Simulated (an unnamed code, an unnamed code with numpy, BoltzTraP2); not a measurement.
# CaO: hole mobility, acoustic against temperature, fitted and tested on a withheld row

System: CaO, 2 Ca and 2 O in the cell, space group P6_3/mmc. Cell as run: a = 3.909, b = 3.909, c = 4.683 Å, angles 90.0, 90.0, 120.0°, 4 atoms. From the study “What limits the mobility in CaO”.

Method: DFT LDA, scalar-relativistic, plane waves, PAW (unnamed code). Settings shared by all rows: cutoff 420 eV. The relaxation-time mobilities include in-scattering, computed again from the inputs after a first pass without it. The continuum model cannot tell whether a carrier traps itself on a few atoms, as holes do in many halides and oxides. Two models stand side by side: the polaron model dresses the carrier and counts polar modes alone, while the relaxation-time model keeps the bare mass and adds acoustic and impurity scattering, so their mobilities need not agree. Hellwarth's formula also reads low where kT is well under the phonon energy, by about 3kT/2ħω. These are closed-form models on parabolic, isotropic bands, good for trends.

Models at n = N_ionised = 1e16 cm^-3; no intervalley or optical deformation scattering.

The table, with one value held back:

```
temperature (K)  hole mobility, acoustic (cm²/Vs)
            100                              2920
            150                              1590
            200                              1030
            300                               561
            400                                 ?
            500                               261
            700                               157
```

Q: Choose a law, fit it, and give the withheld hole mobility, acoustic (temperature = 400 K).

**Law.** Phonon-limited mobilities often follow a power of the temperature over a limited range, a straight line of ln μ against ln T. Only rows from 200 K up are used. In symbols, ln μ = c0 + c1 ln T, with hole mobility, acoustic in cm²/Vs.

**Fit.** Least squares on 4 rows: the means are 5.94195 for ln T and 5.97192 for ln μ; the sums about the means are Sxx = 0.916402 and Sxy = -1.37547. So c1 = Sxy/Sxx = -1.5009 and c0 = 5.97192 − c1 × 5.94195 = 14.89.

```
temperature (K)    ln T    ln μ  computed     fit  computed − fit
            200  5.2983  6.9373      1030  1030.5            -0.5
            300  5.7038  6.3297       561   560.7             0.3
            500  6.2146  5.5645       261   260.5             0.5
            700  6.5511  5.0562       157   157.2            -0.2
```

The exponent is c1 = -1.5, so μ goes as T^-1.5 over this range. This recovers the T^(−3/2) law that the deformation-potential formula has built in.

**Prediction.** At temperature = 400 K, ln T = 5.9915, the fit gives ln μ = 5.8974, so the law predicts 364.1 cm²/Vs. The computed value is 365 cm²/Vs, 0.9 above the prediction (0.3 % of it). The row lies between fitted rows, so this is an interpolation.

Measured cost of this study's runs, whether or not they are used above (LDA, CaO, 4 atoms), all on 2 threads of Arm Neoverse V2, shared host:

| program | run | k-mesh | cutoff | dense mesh | runs | wall time |
| --- | --- | --- | --- | --- | --- | --- |
| unnamed code | SCF | 6×6×4 | 420 eV | – | 2 | 0.7 to 5.5 s each |
| unnamed code | cell relaxation | 9×9×6 | 420 eV | – | 2 | 4.5 to 10 s each |
| unnamed code | SCF, dense-mesh levels and bands, from a saved state | 9×9×6 | 420 eV | 18×18×12 | 1 | 7.2 s |
| unnamed code | SCF and states at listed k-points, from a saved state | 9×9×6 | 420 eV | – | 1 | 5.5 s |
| BoltzTraP2 | BoltzTraP2 interpolation and integration | – | – | 18×18×12 | 1 | 4.4 s |
| unnamed code | SCF and states at listed k-points | 6×6×4 | 420 eV | – | 4 | 1.1 s each |
| unnamed code | relaxation of atoms and states at listed k-points | 6×6×4 | 420 eV | – | 2 | 4.8 to 5.4 s each |
| unnamed code | DFPT phonons | 9×9×6 | 420 eV | – | 1 | 74 s |

[Launcher and loader lines and one remark on files are left out of these logs.]

[Logs are printed without paths, hosts, clocks, repeated set-up lines and the standing remarks that a program may print on its own settings, such as how far it seeks lower states.]

[Hosts, paths, dates, database ids (printed as entryN), source tags and the programs' standing remarks are cut or masked in the printed files.]
